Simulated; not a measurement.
**Sensitivity of the G0W0 gap of In2O3 (R-3c)**

A base run on In2O3 (R-3c), then changed inputs.

Calculated with an electronic-structure code; G0W0 on PBE, plane waves, PAW.

### 1. The starting structure

It takes space group R-3c (No. 167, trigonal). Conventional cell: a = 5.487 Å, b = 5.487 Å, c = 14.510 Å, α = 90.00°, β = 90.00°, γ = 120.00°. Nearest to In lie 6 O at 2.12 to 2.26 Å. Nearest to O lie 4 In at 2.12 to 2.26 Å. Farther neighbours and most contacts between anions are not listed.

Coordinates:

```cif
data_structure
_symmetry_space_group_name_H-M 'R-3c:H'
_symmetry_Int_Tables_number 167
_cell_length_a 5.4870
_cell_length_b 5.4870
_cell_length_c 14.5100
_cell_angle_alpha 90.000
_cell_angle_beta 90.000
_cell_angle_gamma 120.000
_cell_volume 378.33
loop_
_atom_site_label
_atom_site_type_symbol
_atom_site_symmetry_multiplicity
_atom_site_Wyckoff_symbol
_atom_site_fract_x
_atom_site_fract_y
_atom_site_fract_z
_atom_site_occupancy
In1 In 12 c 0.33333 0.66667 0.02398 1
O1 O 18 e 0.29800 0.00000 0.25000 1
```

The cell and positions come from the Crystallography Open Database and are kept as given unless a step says otherwise. This is not the form that In2O3 usually takes at ambient conditions. The default PAW set here is soft_2. Its files were made with PBE.

### 2. The base run: 4×4×4 mesh, 185 empty bands, screening to 75 eV

G0W0 replaces the xc potential by the self-energy, built once from these orbitals. Only a window of levels is corrected, while the sums run over the empty bands that the input names.

Contents of input.yaml:

```yaml
crystal:
  lattice:
    - [2.7435, 1.5839604635, 4.8366666667]
    - [-2.7435, 1.5839604635, 4.8366666667]
    - [0.0, -3.167920927, 4.8366666667]
  atoms:
    - { symbol: In, position: [0.35731, 0.35731, 0.35731] }
    - { symbol: In, position: [0.14269, 0.14269, 0.14269] }
    - { symbol: In, position: [0.64269, 0.64269, 0.64269] }
    - { symbol: In, position: [0.85731, 0.85731, 0.85731] }
    - { symbol: O, position: [0.548, 0.952, 0.25] }
    - { symbol: O, position: [0.25, 0.548, 0.952] }
    - { symbol: O, position: [0.952, 0.25, 0.548] }
    - { symbol: O, position: [0.452, 0.048, 0.75] }
    - { symbol: O, position: [0.75, 0.452, 0.048] }
    - { symbol: O, position: [0.048, 0.75, 0.452] }
kpoints:
  mp_grid: { grid: [4, 4, 4] }
hamiltonian:
  xc: pbe
scf:
  occupations: { method: fixed }
gw:
  n_empty_bands: 185
  ecut_chi: 75.0
  qp_bands: [v3, c3]
  qp_kpoints: band_edges
  screening: { model: contour_deformation }
```

On the command line:

```bash
> dft run input.yaml --threads 3 --pin off --max-ram 64512MiB --backend cuda --events-out ev --progress --plain --runs-dir out --devices 1 --max-vram 24GiB  # rebuilt from the run's record
```

Numbers of over 12 decimals in the logs are rounded to 6 here.

Log:

```text
GPUs: using 1 of 1 available (devices: 1).
Engine: dft, x86_64-unknown-linux-gnu
Pseudopotentials: kind: paw
Pseudopotential: In, paw, valence charge 13, recommended cutoff 420 eV (normal), In.paw
Pseudopotential: O, paw, valence charge 6, recommended cutoff 420 eV (normal), O.paw
Functional definition: PBE
  parameter kappa = 0.804
  parameter beta = 0.066725
  exchange = pbe_x(kappa = kappa, mu = beta*pi^2/3)
  correlation = pbe_c(beta = beta)
device memory: the entry about to start is reckoned to put 2.9 GiB on a device that reports 74.9 GiB free (of which the cap on the GPU budget leaves the run 24.0 GiB)
GPU FFT provider: cuFFT
GPU libraries: cuBLAS 13.8.1, cuFFT 12.4.0, cuSOLVER 12.3.2
Crystal: 10 atoms, lattice volume = 126.109 Å³
Basis set: ecut = 420 eV, 2453 PW (Γ)
Bands: 54, of which v1, the nominal top of the filled ones, is band 44 counted from 1 (43 counted from 0)
Symmetry: 12 space group operations
Space group: R-3c (ITA 167), of the structure as read, at distance tolerance 5.0e-5 Å
k-points: 13 of 64
Non-local potential: In, projectors of the file, l = 0: 2, l = 1: 2, l = 2: 2, l = 3: 2
Non-local potential: O, projectors of the file, l = 0: 2, l = 1: 2, l = 2: 1
PAW form: soft (Blöchl's): semilocal exchange-correlation on the pseudo side does not see the compensation charge
PAW one-centre angular grid: In, 590 points (default); XC on 64 Gauss nodes
PAW one-centre angular grid: O, 110 points (default); XC on 64 Gauss nodes
Initial density: superposition of atomic densities (neutral atoms: chi_scale 0, normalization atom), corrected by the library's trained network
Initial wavefunctions: pseudopotential atomic-orbital guess
GPU buffer pool allocated for 64000 grid points (all kernels)
GPU transforms: local potential and band sums: pruned to the plane-wave sphere, on 40×40×40
Functional: x = pbe(κ = 0.804, μ = 0.219515), c = pbe(β = 0.066725)
SCF iter   1: F=—  HF=-25796.293230 eV  |F-HF|=—  |Δ(HF+E_count)|=         —  Δρ=9.54e-4  dr2=3.77e-4  ethr=1.77e-3  ⟨swp⟩=4.9  Hψ=2472  notcnv=0  defer=99
preconditioner: auto → Resta (q_TF=auto, 2.569 Å⁻¹)  ε∞=4.6  [insulator: Δε(μ)=1.305 eV  Ē_g=16.395 eV  n_scr=32 (ndim 8)  ℏωp=31.0 eV  f_vac=0.019  ε∞_Penn≈4.6]
SCF iter   2: F=—  HF=-25796.293909 eV  |F-HF|=—  |Δ(HF+E_count)|=   6.79e-4  Δρ=5.19e-4  dr2=8.62e-5  ethr=4.29e-7  ⟨swp⟩=2.6  Hψ=1606  notcnv=0  defer=104
SCF iter   3: F=—  HF=-25796.294257 eV  |F-HF|=—  |Δ(HF+E_count)|=   3.48e-4  Δρ=2.12e-4  dr2=2.38e-5  ethr=9.79e-8  ⟨swp⟩=2.0  Hψ=872  notcnv=0  defer=98
SCF iter   4: F=—  HF=-25796.294316 eV  |F-HF|=—  |Δ(HF+E_count)|=   5.90e-5  Δρ=3.33e-5  dr2=1.58e-6  ethr=2.70e-8  ⟨swp⟩=2.8  Hψ=1210  notcnv=0  defer=103
[...]
E_vpaw       = -1465.046907  (= ΣTr[D̂ρ^β])
  E_aug_tail   = 0.014556  (compensation charges beyond the density's cutoff)
  E_ewald      = -7111.109369
  E_smearing   = -0.000000  (= −TS)
  E_closure    = -0.000000  (closes the sum)
  Σ components = -25796.294317   (vs F -25796.294317, Δ=0.00e0)
--- Band table (eV; the first three rows and the last of 13) ---
  k-point 0: bands = [... 40 lower, 8.7280, 8.7280, 8.9541, 8.9541, 10.2976, 14.6122, 15.3066, 16.3633, ... 6 higher]
  k-point 1: bands = [... 40 lower, 8.5901, 8.6048, 8.8252, 8.9884, 11.8766, 15.0372, 15.1239, 15.7523, ... 6 higher]
  k-point 2: bands = [... 40 lower, 8.2434, 8.2434, 8.9324, 8.9324, 13.9921, 13.9921, 14.9342, 14.9342, ... 6 higher]
  k-point 12: bands = [... 40 lower, 8.8059, 8.8059, 8.8059, 8.8059, 13.4382, 13.4382, 16.2232, 16.2232, ... 6 higher]
--- G₀W₀: contour deformation, 6 samples at zero and on the imaginary axis and 3 off it, 64 q-points, 185 empty bands' worth ---
  eigenvalues of the whole cell's RPA ε∞ on this k-mesh (on a slab, of 1 + 4πα/V) = 5.0186, 5.1644, 5.1644; static W/v taken at q = 0 is 0.195416
  bands read: the sum over 229 bands ends inside a degenerate multiplet in 4 slots, whose members it reads at an even weight; the widest, k=12: bands 229 to 232 (counted from 1) at 1/4 each
  gw.qp_kpoints: band_edges: 13 of 13 stored k-points solved, in 1 pass; an edge of the gap read off the rows below is read off those points alone
  `?` marks the rows in doubt; gw_qp.tsv's column doubts and the gw_qp event give each row's grounds
    ik  band        ε_KS         Σx   Σc(E_QP)       V_xc       Z   E_QP_lin       E_QP  E_QP is
     0    42      8.7280   -26.5821     4.8950   -21.3427  0.7430     8.3811     8.3837  root
     0    43      8.9541   -27.5722     4.7078   -22.5533  0.7505     8.6410     8.6430  root
     0    44      8.9541   -27.5722     4.7078   -22.5533  0.7505     8.6410     8.6430  root
     0    45     10.2976   -12.3937    -3.1500   -16.1400  0.8219    10.8988    10.8939  root
     0    46     14.6122    -9.2370    -4.1560   -14.2515  0.8105    15.4863    15.4706  root
     0    47     15.3066   -12.9607    -4.2933   -18.5615  0.7922    16.7021    16.6140  root ?
     1    42      8.6048   -26.9161     4.6939   -21.8703  0.7481     8.2502     8.2529  root
     1    43      8.8252   -26.7090     4.9798   -21.3751  0.7419     8.4683     8.4711  root
     1    44      8.9884   -26.9149     4.9632   -21.6165  0.7431     8.6508     8.6532  root
[...]
6    47     15.5108   -13.6250    -4.3314   -19.2741  0.7751    16.9279    16.8285  root ?
[...]
7    47     15.5383   -12.6534    -4.4210   -18.3800  0.7915    16.9325    16.8440  root ?
[...]
8    47     15.5605   -12.9166    -4.3907   -18.6122  0.7865    16.9548    16.8655  root ?
[...]
10    47     15.5426   -13.2881    -4.3356   -18.9296  0.7806    16.9416    16.8485  root ?
[...]
12    44      8.8059   -26.9404     4.8523   -21.7496  0.7449     8.4649     8.4674  root
    12    45     13.4382   -13.2560    -3.4015   -17.6445  0.7947    14.4500    14.4253  root
    12    46     13.4382   -13.2560    -3.4015   -17.6445  0.7947    14.4500    14.4253  root
    12    47     16.2232   -13.2848    -4.5898   -19.3480  0.7743    17.7407    17.6966  root
[key lines of the parts left out:]
SCF converged after 6 iterations
Free energy (F): -25796.294317 eV
Fermi energy:    8.988424 eV
```

Wall time 11 s (1 × NVIDIA H100 80GB HBM3 (shared by 3 runs) with 3 threads of AMD EPYC 7R13 (Zen 3), shared host); peak memory 1.4 GiB.

The column dr2 measures how far the density is from self-consistency, as an energy; F and HF (Harris–Foulkes) agree once it is small.

Numbers from this step:

```yaml
bands_summed: 229
rpa_eps_infinity_on_this_mesh_eigenvalues: 5.019, 5.164, 5.164
plane_waves_in_the_screening_matrix: 175
q_points_in_the_mesh: 64
g0w0_gap_on_the_mesh: 2.241 eV
k_of_the_valence_top: 0, 0, 0.25
k_of_the_conduction_bottom: 0, 0, 0
starting_gap_on_the_mesh: 1.309 eV
z_at_the_valence_top: 0.7431
z_at_the_conduction_bottom: 0.8219
least_direct_g0w0_gap_on_the_computed_points: 2.251 eV
```

The gap on the mesh goes from 1.31 eV to 2.24 eV, a correction of +0.93 eV. Between the two edge states, bare exchange in place of the xc potential would open the gap by 9.04 eV, and correlation takes back 8.11 eV.

### 3. Variant: wider window of levels

Edit input.yaml of step 2 so:

```diff
@@ -17,3 +17,3 @@
 kpoints:
-  mp_grid: { grid: [4, 4, 4] }
+  mp_grid: { grid: [2, 2, 2] }
 hamiltonian:
@@ -23,6 +23,6 @@
 gw:
-  n_empty_bands: 185
-  ecut_chi: 75.0
-  qp_bands: [v3, c3]
-  qp_kpoints: band_edges
+  n_empty_bands: 286
+  ecut_chi: 100
+  qp_bands: [v8, c4]
+  qp_kpoints: [[0, 0, 0]]
   screening: { model: contour_deformation }
```

Log:

```text
GPUs: using 1 of 1 available (devices: 1).
[...]
concurrent solve slots: 2 of 3 are kept, ahead of what memory takes: no pass of the eigensolver takes more rounds on 2
[...]
GPU FFT provider: cuFFT
GPU libraries: cuBLAS 13.8.1, cuFFT 12.4.0, cuSOLVER 12.3.2
Crystal: 10 atoms, lattice volume = 126.109 Å³
Basis set: ecut = 420 eV, 2453 PW (Γ)
Bands: 54, of which v1, the nominal top of the filled ones, is band 44 counted from 1 (43 counted from 0)
Symmetry: 12 space group operations
[...]
k-points: 4 of 8
[...]
GPU buffer pool allocated for 64000 grid points (all kernels)
[...]
SCF iter   1: F=—  HF=-25796.170442 eV  |F-HF|=—  |Δ(HF+E_count)|=         —  Δρ=1.31e-3  dr2=1.23e-3  ethr=1.77e-3  ⟨swp⟩=5.0  Hψ=766  notcnv=0  defer=32
[...]
SCF iter   6: F=-25796.171417 eV  HF=-25796.171417 eV  |F-HF|=6.33e-10  |Δ(HF+E_count)|=   4.32e-8  Δρ=1.81e-6  dr2=3.94e-9  ethr=6.93e-11  ⟨swp⟩=7.5  Hψ=898  notcnv=0
SCF 1 converged in 6 iterations: F = -25796.171417 eV  dr2 = 3.94e-9
[...]
NSCF: frozen V_eff on 4 k-points
[...]
G₀W₀ screening: q 1/4
[... further progress lines ...]
[...]
SCF converged after 6 iterations
Free energy (F): -25796.171417 eV
[...]
Internal energy: -25796.171417 eV  (E = F + TS)
E sigma→0 (E₀):  -25796.171417 eV
Fermi energy:    8.976316 eV
[...]
--- Band table (eV) ---
  k-point 0: bands = [... 40 lower, 8.7468, 8.7468, 8.9728, 8.9728, 10.3042, 14.6171, 15.3131, 16.3731, ... 6 higher]
  k-point 1: bands = [... 40 lower, 8.2615, 8.2615, 8.9512, 8.9512, 14.0037, 14.0037, 14.9404, 14.9404, ... 6 higher]
  k-point 2: bands = [... 40 lower, 8.4623, 8.6783, 8.9312, 8.9763, 14.2381, 14.5636, 15.5211, 15.6346, ... 6 higher]
  k-point 3: bands = [... 40 lower, 8.8246, 8.8246, 8.8246, 8.8246, 13.4486, 13.4486, 16.2318, 16.2318, ... 6 higher]
[...]
0    37      8.2432   -26.2877     4.8215   -21.1288  0.7097     7.9013     7.9058  root
     0    38      8.5441   -26.0648     4.9878   -20.7564  0.7064     8.2195     8.2235  root
     0    39      8.6395   -26.5233     5.2861   -20.8130  0.7043     8.2078     8.2153  root
     0    40      8.6395   -26.5233     5.2861   -20.8130  0.7043     8.2078     8.2153  root
     0    41      8.7468   -26.6849     4.9910   -21.3361  0.7097     8.3840     8.3890  root
     0    42      8.7468   -26.6849     4.9910   -21.3361  0.7097     8.3840     8.3890  root
     0    43      8.9728   -27.6845     4.8075   -22.5470  0.7153     8.6386     8.6428  root
     0    44      8.9728   -27.6845     4.8075   -22.5470  0.7153     8.6386     8.6428  root
     0    45     10.3042   -11.8521    -3.8559   -16.1428  0.7726    10.7458    10.7391  root
     0    46     14.6171    -9.1017    -4.5782   -14.2452  0.7679    15.1958    15.1824  root
     0    47     15.3131   -12.9139    -4.6787   -18.5652  0.7529    16.3326    16.2857  root
     0    48     16.3731   -12.0023    -4.8284   -17.7747  0.7412    17.3654    17.3172  root
```

Wall time 5.1 s (1 × NVIDIA H100 80GB HBM3 (shared by 3 runs) with 3 threads); peak memory 1.2 GiB.

The G0W0 gap over the points asked for is 2.096 eV.

Absolute levels on the run's own zero. QP, by row:

| k index | band | KS (eV) | Sigma_x (eV) | Sigma_c (eV) | Vxc (eV) | Z | QP linearised (eV) | QP (eV) | source | doubts |
| --- | --- | --- | --- | --- | --- | --- | --- | --- | --- | --- |
| 0 | 37 | 8.243 | -26.29 | 4.822 | -21.13 | 0.7097 | 7.901 | 7.906 | root |  |
| 0 | 38 | 8.544 | -26.06 | 4.988 | -20.76 | 0.7064 | 8.22 | 8.223 | root |  |
| 0 | 39 | 8.639 | -26.52 | 5.286 | -20.81 | 0.7043 | 8.208 | 8.215 | root |  |
| 0 | 40 | 8.639 | -26.52 | 5.286 | -20.81 | 0.7043 | 8.208 | 8.215 | root |  |
| 0 | 41 | 8.747 | -26.68 | 4.991 | -21.34 | 0.7097 | 8.384 | 8.389 | root |  |
| 0 | 42 | 8.747 | -26.68 | 4.991 | -21.34 | 0.7097 | 8.384 | 8.389 | root |  |
| 0 | 43 | 8.973 | -27.68 | 4.808 | -22.55 | 0.7153 | 8.639 | 8.643 | root |  |
| 0 | 44 | 8.973 | -27.68 | 4.808 | -22.55 | 0.7153 | 8.639 | 8.643 | root |  |
| 0 | 45 | 10.3 | -11.85 | -3.856 | -16.14 | 0.7726 | 10.75 | 10.74 | root |  |
| 0 | 46 | 14.62 | -9.102 | -4.578 | -14.25 | 0.7679 | 15.2 | 15.18 | root |  |
| 0 | 47 | 15.31 | -12.91 | -4.679 | -18.57 | 0.7529 | 16.33 | 16.29 | root |  |
| 0 | 48 | 16.37 | -12 | -4.828 | -17.77 | 0.7412 | 17.37 | 17.32 | root |  |

Against the base:

| setting | base | variant |
| --- | --- | --- |
| mesh | 4×4×4 | 2×2×2 |
| empty bands | 185 | 286 |
| screening cutoff (eV) | 75.0 | 100 |
| levels asked | v3 to c3 | v8 to c4 |
| points asked | band edges | [[0, 0, 0]] |

| quantity | variant | base |
| --- | --- | --- |
| least direct G0W0 gap on the computed points | 2.096 | 2.251 |

### 4. Outcome

```
base                   : 2.24 eV, 11 s
wider window of levels : 2.10 eV (at Γ alone), 5.1 s
```

In words: Wider window of levels: the direct gap at Γ is 2.10 eV and the time by a factor of 0.45. The variant differs from the base in mesh, empty bands, screening cutoff, levels asked and points asked together, so the change can't be laid to one of them. All runs here use a coarse mesh and modest cutoffs; they test settings and are not final values. The many-body steps are scalar-relativistic: spin-orbit coupling is not in them.

[Paths, hosts, dates, memory and timing lines, banners, echoed tables and standing remarks are left out of the program output.]

[Logs are printed without paths, hosts, clocks, repeated set-up lines and the standing remarks that a program may print on its own settings, such as how far it seeks lower states.]

[Runs of the session that timed out or met a known fault of the program may be left out.]

[Cells called generated may have been cut or substituted from an entry of the Crystallography Open Database or the Materials Project.]

[Hosts, paths, dates, database ids (printed as entryN), source tags and the programs' standing remarks are cut or masked in the printed files.]
